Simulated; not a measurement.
# The substitutional impurity Si_O in HfO2 (P2_1/c) at charge −1

Aim: the structure, spin and electronic states of Si_O in HfO2 (P2_1/c) with charge −1. The model is a cell of 96 host atoms with 1 O taken out and 1 Si put in.

Program: an electronic-structure code. Level of theory: plane-wave PAW DFT, r2SCAN; relaxation and single points of a defect supercell at fixed charge in a uniform background. Results are calculated unless marked as measured.

**1. Starting point**

The cell holds 96 atoms: 32 Hf, 63 O and 1 Si. Cell: a = 10.229 Å, b = 10.363 Å, c = 10.593 Å, α = 90.0°, β = 99.5°, γ = 90.0°. It derives from HfO2 (space group P2_1/c). Nearest the centre at fractional (0.535, 0.583, 0.422): Si84 at 0.00 Å, Hf73 at 2.04 Å, Hf2 at 2.05 Å, Hf88 at 2.14 Å, O91 at 2.53 Å, O22 at 2.57 Å, O81 at 2.79 Å, O93 at 2.79 Å. The cell carries charge −1.

Known beforehand: the electronic dielectric constant, principal values (4.68, 5.06, 5.10), and the static one, principal values (15.30, 19.46, 21.76), computed on the host (DFPT, PBEsol, on the r2SCAN cell), and a cell off the functional's own equilibrium shifts the ionic part.

The cell's shortest repeat is 10.2 Å.

The run is spin-polarised, with the moment locked to 1 μB.

**2. Relaxing the atoms, r2SCAN**

Each atom starts 0.05 Å or so off its site in a random direction. Forces are taken at one point at (¼, ¼, ¼). The cell holds 1 electron more than the neutral one, with a uniform background that keeps it neutral on the whole. The electron count is odd, so at least one spin is unpaired; this run locks the moment at 1 μB.

Input file qm1_M1.relax/input.yaml:

```yaml
crystal:
  lattice:
    - [10.22945049, 0.0, 0.00878192]
    - [0.0, 10.36262867, 0.0]
    - [-1.7504376, 0.0, 10.44767514]
  atoms:
    - { symbol: Hf, position: [0.13808867, 0.22908642, 0.35413071] }
    - { symbol: Hf, position: [0.36191133, 0.47908642, 0.39586929] }
    - { symbol: Hf, position: [0.36191133, 0.27091358, 0.14586929] }
[... 1 atom line left out ...]
    - { symbol: O, position: [0.22399849, 0.37118579, 0.48921096] }
[... 2 atom lines left out ...]
    - { symbol: O, position: [0.22399849, 0.37881421, 0.23921096] }
[... 1 atom line left out ...]
    - { symbol: O, position: [0.46502867, 0.41673768, 0.07786839] }
    - { symbol: O, position: [0.46502867, 0.33326232, 0.32786839] }
[... 3 atom lines left out ...]
    - { symbol: Hf, position: [0.36191133, 0.27091358, 0.64586929] }
[... 6 atom lines left out ...]
    - { symbol: O, position: [0.46502867, 0.41673768, 0.57786839] }
[... 2 atom lines left out ...]
    - { symbol: Hf, position: [0.13808867, 0.72908642, 0.35413071] }
    - { symbol: Hf, position: [0.36191133, 0.97908642, 0.39586929] }
    - { symbol: Hf, position: [0.36191133, 0.77091358, 0.14586929] }
    - { symbol: Hf, position: [0.13808867, 0.52091358, 0.10413071] }
    - { symbol: O, position: [0.22399849, 0.87118579, 0.48921096] }
    - { symbol: O, position: [0.27600151, 0.62118579, 0.26078904] }
    - { symbol: O, position: [0.27600151, 0.62881421, 0.01078904] }
    - { symbol: O, position: [0.22399849, 0.87881421, 0.23921096] }
[... 1 atom line left out ...]
    - { symbol: O, position: [0.46502867, 0.91673768, 0.07786839] }
    - { symbol: O, position: [0.46502867, 0.83326232, 0.32786839] }
[... 3 atom lines left out ...]
    - { symbol: Hf, position: [0.36191133, 0.77091358, 0.64586929] }
    - { symbol: Hf, position: [0.13808867, 0.52091358, 0.60413071] }
[... 1 atom line left out ...]
    - { symbol: O, position: [0.27600151, 0.62118579, 0.76078904] }
    - { symbol: O, position: [0.27600151, 0.62881421, 0.51078904] }
[... 2 atom lines left out ...]
    - { symbol: O, position: [0.46502867, 0.91673768, 0.57786839] }
[... 2 atom lines left out ...]
    - { symbol: Hf, position: [0.63808867, 0.22908642, 0.35413071] }
    - { symbol: Hf, position: [0.86191133, 0.47908642, 0.39586929] }
[... 2 atom lines left out ...]
    - { symbol: O, position: [0.72399849, 0.37118579, 0.48921096] }
[... 2 atom lines left out ...]
    - { symbol: O, position: [0.72399849, 0.37881421, 0.23921096] }
[... 6 atom lines left out ...]
    - { symbol: Hf, position: [0.86191133, 0.27091358, 0.64586929] }
    - { symbol: Hf, position: [0.63808867, 0.02091358, 0.60413071] }
[... 3 atom lines left out ...]
    - { symbol: O, position: [0.72399849, 0.37881421, 0.73921096] }
[... 1 atom line left out ...]
    - { symbol: O, position: [0.96502867, 0.41673768, 0.57786839] }
[... 2 atom lines left out ...]
    - { symbol: Hf, position: [0.63808867, 0.72908642, 0.35413071] }
[... 2 atom lines left out ...]
    - { symbol: Hf, position: [0.63808867, 0.52091358, 0.10413071] }
    - { symbol: O, position: [0.72399849, 0.87118579, 0.48921096] }
    - { symbol: O, position: [0.77600151, 0.62118579, 0.26078904] }
[... 1 atom line left out ...]
    - { symbol: O, position: [0.72399849, 0.87881421, 0.23921096] }
    - { symbol: O, position: [0.53497133, 0.66673768, 0.17213161] }
[... 2 atom lines left out ...]
    - { symbol: Si, position: [0.53497133, 0.58326232, 0.42213161] }
    - { symbol: Hf, position: [0.63808867, 0.72908642, 0.85413071] }
[... 1 atom line left out ...]
    - { symbol: Hf, position: [0.86191133, 0.77091358, 0.64586929] }
    - { symbol: Hf, position: [0.63808867, 0.52091358, 0.60413071] }
[... 1 atom line left out ...]
    - { symbol: O, position: [0.77600151, 0.62118579, 0.76078904] }
    - { symbol: O, position: [0.77600151, 0.62881421, 0.51078904] }
    - { symbol: O, position: [0.72399849, 0.87881421, 0.73921096] }
    - { symbol: O, position: [0.53497133, 0.66673768, 0.67213161] }
[... 2 atom lines left out ...]
    - { symbol: O, position: [0.53497133, 0.58326232, 0.92213161] }
  host:
    repeats: [2, 2, 2]
    atoms:
      - { symbol: Hf, position: [0.27617734, 0.45817284, 0.70826142] }
      - { symbol: Hf, position: [0.72382266, 0.95817284, 0.79173858] }
      # ... 10 more atoms of the perfect host
total_charge: -1
basis:
  ecutwfc: 500
  xc_grid: 2
hamiltonian:
  xc: r2scan
  pseudopotentials: { kind: paw, paw: { folder: soft_1 } }
kpoints:
  mp_grid: { grid: [1, 1, 1], shift: [0.25, 0.25, 0.25] }
magnetization:
  spin_polarized: true
  initial_magnetization: 1
  spin_locking: { lock_magnetization: hard }
scf:
  occupations: { method: fixed }
  max_iter: 100
output:
  forces: true
  charged_corrections:
    epsilon: [[5.04, 0.0, 0.14], [0.0, 5.06, 0.0], [0.14, 0.0, 4.74]]
    static_epsilon: [[21.35, 0.0, 1.58], [0.0, 19.46, 0.0], [1.58, 0.0, 15.71]]
    defect_position: [0.534971, 0.583262, 0.422132]
relax:
  f_tol: 0.02
  max_steps: 80
  random_displacement: { amplitude: 0.05, seed: 5696 }
checkpoint:
  write: "../qm1_M1.relax.run"
  compress: false
  write_wavefunctions: true
  write_every: 100000
```

Launch:

```console
> dft run input.yaml --threads 32 --pin off --max-ram 56524MiB --backend cuda --events-out ev --progress --plain --runs-dir out --max-vram 78GiB
```

The program printed:

```text
Warning: This run holds its total moment fixed (magnetization.spin_locking.lock_magnetization: hard) and mixes its density by anderson or broyden (scf.mixing.algorithm, typed or taken by auto). Slabs  [...]
Engine: dft, aarch64-unknown-linux-gnu
[...]
Pseudopotential: Hf, paw, valence charge 26, recommended cutoff 500 eV (meta_gga), soft_1/Hf.paw
Pseudopotential: O, paw, valence charge 6, recommended cutoff 500 eV (meta_gga), soft_1/O.paw
Pseudopotential: Si, paw, valence charge 4, recommended cutoff 500 eV (meta_gga), soft_1/Si.paw
Functional definition: r2SCAN
[...]
Crystal: 96 atoms, lattice volume = 1107.655 Å³
Basis set: ecut = 500 eV, 28081 PW (Γ), exchange–correlation on 150×160×160 points (8 copies of the dense FFT grid, shifted against one another)
Bands: 730, of which v1, the nominal top of the filled ones, is band 608 counted from 1 (607 counted from 0)
[...]
Functional: x = r2scan, c = r2scan; τ floored in thin density (d = 2e-4 eV/Å³)
SCF iter   1: F=—  HF=-540125.304938 eV  |F-HF|=—  |Δ(HF+E_count)|=         —  Δρ=4.68e-2 (↑4.53e-2 ↓4.68e-2)  dr2=1.29e2  dr2_τ=1.36e0  dr2_m=9.90e-2  M=1.000 μB ∫|m|=1.102 μB  β_m=1.20  ethr=3.10e-3 [...]
[...]
spin=Collinear: Resta preconditioning applied to the charge; magnetization (m = ρ↑ − ρ↓) channel mixes plain (no charge-response kernel on spin).
SCF iter   2: F=—  HF=-540111.068889 eV  |F-HF|=—  |Δ(HF+E_count)|=    1.42e1  Δρ=3.11e-2 (↑3.11e-2 ↓3.10e-2)  dr2=4.62e1  dr2_τ=4.69e-1  dr2_m=1.66e-1  M=1.000 μB ∫|m|=1.320 μB  β_m=1.20  ethr=3.10e- [...]
[...]
SCF 1 converged in 16 iterations: F = -540106.994946 eV  dr2 = 1.20e-6
[...]
SCF 3 converged in 9 iterations: F = -540113.435267 eV  dr2 = 3.09e-5
[...]
SCF 9 converged in 6 iterations: F = -540114.961295 eV  dr2 = 7.00e-6
[...]
SCF 12 converged in 2 iterations: F = -540114.965160 eV  dr2 = 5.18e-8
[...]
```

It took 22 s on 1 × NVIDIA GB200 with 32 threads of Arm Neoverse V2, shared host; peak memory 4.3 GiB; 75 s of CPU time.

Step by step:

```
step  energy less that of the first step (eV)  largest force component (eV/Å)
   1                                   0.0000                          7.0909
   2                                  -4.5576                          2.5564
   3                                  -6.4403                          1.1129
   4                                  -7.0480                          0.8090
   5                                  -7.4910                          0.6837
   6                                  -7.8003                          0.5455
   7                                  -7.9193                          0.4084
   8                                  -7.9557                          0.2188
   9                                  -7.9663                          0.0712
  10                                  -7.9695                          0.0346
  11                                  -7.9702                          0.0198
```

The atoms that moved most (Å, from the sites as typed, ahead of the random displacement, the mean shift of all atoms taken out):

| atom | dx | dy | dz | length |
| --- | --- | --- | --- | --- |
| Si84 | 0.306 | -0.569 | -0.799 | 1.028 |
| O81 | 0.223 | 0.331 | -0.287 | 0.491 |
| O11 | -0.190 | -0.279 | 0.140 | 0.366 |
| Hf2 | -0.278 | -0.023 | 0.006 | 0.279 |
| Hf73 | 0.194 | 0.145 | -0.049 | 0.247 |
| O78 | 0.188 | 0.082 | -0.039 | 0.209 |
| O5 | -0.131 | -0.104 | 0.086 | 0.188 |
| O34 | -0.066 | 0.139 | 0.056 | 0.164 |

The largest force component ends at 0.0198 eV/Å, within the tolerance of 0.02 eV/Å. The energy fell by 7.97 eV, counted from the randomly displaced start.

Neighbours of Si84 at the end:

| atom | distance (Å) |
| --- | --- |
| Hf2 | 2.428 |
| Hf73 | 2.465 |
| O11 | 2.529 |
| Hf88 | 2.724 |
| Hf76 | 2.741 |
| O81 | 2.765 |
| O53 | 2.767 |
| O56 | 2.792 |

**3. Single point on the relaxed structure**

The relaxed structure is kept and the sampling changed to a 2×2×2 shifted mesh. This run also reports how far each state near the gap is spread, and the spin density at the nuclei.

The sampling is now a 2×2×2 shifted mesh.

Input file qm1_M1.point/input.yaml:

```yaml
crystal:
  checkpoint: "../qm1_M1.relax.run"
  host: checkpoint
total_charge: -1
basis:
  ecutwfc: 500
  xc_grid: 2
hamiltonian:
  xc: r2scan
  pseudopotentials: { kind: paw, paw: { folder: soft_1 } }
kpoints:
  mp_grid: { grid: [2, 2, 2], shift: [0.5, 0.5, 0.5] }
magnetization:
  spin_polarized: true
  initial_magnetization: 1
  spin_locking: { lock_magnetization: hard }
scf:
  occupations: { method: fermi_dirac, width: 0.01 }
  max_iter: 100
output:
  forces: true
  eigenvalues: true
  charged_corrections:
    epsilon: [[5.04, 0.0, 0.14], [0.0, 5.06, 0.0], [0.14, 0.0, 4.74]]
    static_epsilon: [[21.35, 0.0, 1.58], [0.0, 19.46, 0.0], [1.58, 0.0, 15.71]]
    defect_position: [0.534971, 0.583262, 0.422132]
  eigenstates: { localisation: true }
  populations: true
  efg: {}
checkpoint:
  read: "../qm1_M1.relax.run"
  write: "../qm1_M1.point.run"
  compress: false
  write_wavefunctions: false
  write_every: 100000
```

The program printed:

```text
[...]
crystal.checkpoint: the structure is that of <dir>, a `relax` run, at its step 11: its result, under r2scan at a charge of -1 e; 96 atoms read, 0 with a starting moment; crystal.structure_sha256 for t [...]
Hf: output.efg is read without spin–orbit coupling, which moves field gradients at and beside such atoms by some per cent and up to a factor of two; PAW files take it under magnetization.noncollinear  [...]
[...]
Crystal: 96 atoms, lattice volume = 1107.655 Å³
Basis set: ecut = 500 eV, 28081 PW (Γ), exchange–correlation on 150×160×160 points (8 copies of the dense FFT grid, shifted against one another)
Bands: 730, of which v1, the nominal top of the filled ones, is band 608 counted from 1 (607 counted from 0)
[...]
k-points: 4 of 8 (time reversal used)
[...]
SCF 1 converged in 6 iterations: F = -540114.953966 eV  dr2 = 3.82e-8
[...]
SCF converged after 6 iterations
[...]
--- Löwdin populations: 96 sites ---
[...]
spilling = 0.002732 (of n_electrons = 1215.000000)
[...]
```

Run time: 15 s. Hardware: 1 × NVIDIA GB200 with 32 threads; peak memory 5.4 GiB; 4 min of CPU time.

Under r2SCAN at a 2×2×2 shifted mesh the largest force component on this structure is 0.02 eV/Å.

From eigenstates.tsv, first k-point; energies on the run's zero. The participation number counts the atoms that a state is spread over, of 96; bands count from 0.

```csv
spin,band,energy (eV),occupation,participation,largest share on,share
down,601,12.335,1.00,40.9,O59,0.08
down,602,12.398,1.00,30.4,O11,0.08
down,603,12.538,1.00,23.4,O81,0.10
down,604,12.566,1.00,23.5,O59,0.08
down,605,14.779,1.00,5.8,Si84,0.38
down,606,15.482,1.00,5.4,Si84,0.40
down,607,16.801,0.00,7.7,Si84,0.31
down,608,17.428,0.00,51.5,Hf2,0.06
down,609,17.501,0.00,54.3,Hf39,0.04
down,610,17.675,0.00,45.6,Hf73,0.08
down,611,17.713,0.00,54.7,Hf2,0.05
up,602,12.362,1.00,38.5,O59,0.05
up,603,12.503,1.00,19.4,O96,0.10
up,604,12.564,1.00,20.7,O59,0.09
up,605,14.660,1.00,5.7,Si84,0.38
up,606,15.343,1.00,5.3,Si84,0.40
up,607,15.582,1.00,5.3,Si84,0.40
up,608,17.401,0.00,43.0,Hf2,0.08
up,609,17.480,0.00,55.3,Hf39,0.04
up,610,17.647,0.00,42.6,Hf73,0.09
up,611,17.698,0.00,51.6,Hf88,0.05
up,612,17.767,0.00,57.1,Hf1,0.04
```

Under r2SCAN at the first k-point of a 2×2×2 shifted mesh, the highest filled state is spin up, spread over 5 of 96 atoms, and the lowest empty one, 1.22 eV above it, is spin down, spread over 8 of 96 atoms.

The largest moments in the atoms' spheres: Si84 0.25, Hf73 0.06, O11 0.05, O53 0.05, O81 0.02, O35 0.02 μB.

Isotropic hyperfine couplings from the contact spin densities (Fermi contact term with core polarisation, no dipolar part), the largest:

| atom | isotope | distance from the centre (Å) | contact spin density (e/Å³) | A (MHz) |
| --- | --- | --- | --- | --- |
| Hf73 | 177Hf | 2.28 | 7.90 | 212.3 |
| Si84 | 29Si | 1.03 | 0.917 | -120.8 |
| O53 | 17O | 3.02 | 0.542 | -48.7 |
| O11 | 17O | 3.08 | 0.390 | -35.1 |
| O56 | 17O | 3.70 | 0.218 | -19.6 |
| Hf2 | 177Hf | 2.30 | -0.722 | -19.4 |
| Hf63 | 177Hf | 4.98 | 0.543 | 14.6 |
| O35 | 17O | 2.74 | 0.162 | -14.6 |
| O80 | 17O | 4.36 | 0.149 | -13.4 |
| O81 | 17O | 3.21 | 0.121 | -10.9 |

From the caveats of place-levels on the r2SCAN run of this state at a 2×2×2 shifted mesh, each cut to its opening words:

- charge −1 (1 μB): its alignment with the host at atomic sites is doubtful: the mean over the far sites moves by +0.0645 eV from their farther parts to their nearer, more than [...]
- charge −1 (1 μB): the far atoms show a dipole or second moment of the defect's charge, for which the correction takes or leaves out 0.098 eV: further moments aren't read, and [...]
- charge −1 (1 μB): flagged: stability check not made

**4. Summary of results**

```json
{
  "charge": "−1",
  "total moment": "1.00 μB, locked in the input",
  "energy gained in the first finished relaxation of this state as set up": "7.97 eV, from the randomly displaced start",
  "largest displacement from the ideal sites": "1.03 Å",
  "neighbours of Si84": "Hf 2.43, Hf 2.47, O 2.53, Hf 2.72, Hf 2.74, O 2.76, O 2.77, O 2.79 Å",
  "move of Si84 off its site": "1.03 Å",
  "highest filled state at the first k-point": "spin up, spread over 5 of 96 atoms",
  "lowest empty state at the first k-point": "1.22 eV above it, spin down, spread over 8 of 96 atoms",
  "largest contact hyperfine coupling": "212 MHz (177Hf, Hf73)"
}
```

At charge −1 the cell relaxes by 7.97 eV from its start (a figure that depends in part on that start) in its first finished relaxation; after the last one (r2SCAN) atoms stand up to 1.03 Å from the ideal sites; at the first k-point the highest filled state is spread over 5 of 96 atoms and the lowest empty one lies 1.22 eV above it. place-levels (r2SCAN) holds charge −1 at 1 μB, and puts (0/−1) at 4.02 eV (no change of the lowest state) and (−1/−2) at 3.77 eV (no change of the lowest state) above the valence top, with a gap of 4.60 eV. The energy fell by 7.970 eV from the randomly displaced start; against the sites as typed, Si84 ends farthest off, by 1.03 Å, once the mean shift is taken out. Si84 ends 1.03 Å from where it was put, so the defect's name tells the start alone. Against a neutral run at the same places, place-levels reads the difference in charge as narrow (1.50 Å where it is widest against the cell, wide from 1.79 Å); the carrier so read can be that of either run. Limits: r2SCAN makes the gap too small and tends to spread out bound carriers; spin–orbit coupling, which can matter with heavy atoms, is left out.

[Logs are printed without paths, hosts, clocks, repeated set-up lines and the standing remarks that a program may print on its own settings, such as how far it seeks lower states.]

[Hosts, paths, dates, database ids (printed as entryN), source tags and the programs' standing remarks are cut or masked in the printed files.]

[A defect's name tells the site on which it was built; relaxed atoms can leave that site.]

[For some hosts the program warned that the k-mesh of the response run may be too coarse for force constants and the static dielectric constant; such warnings are not shown here.]
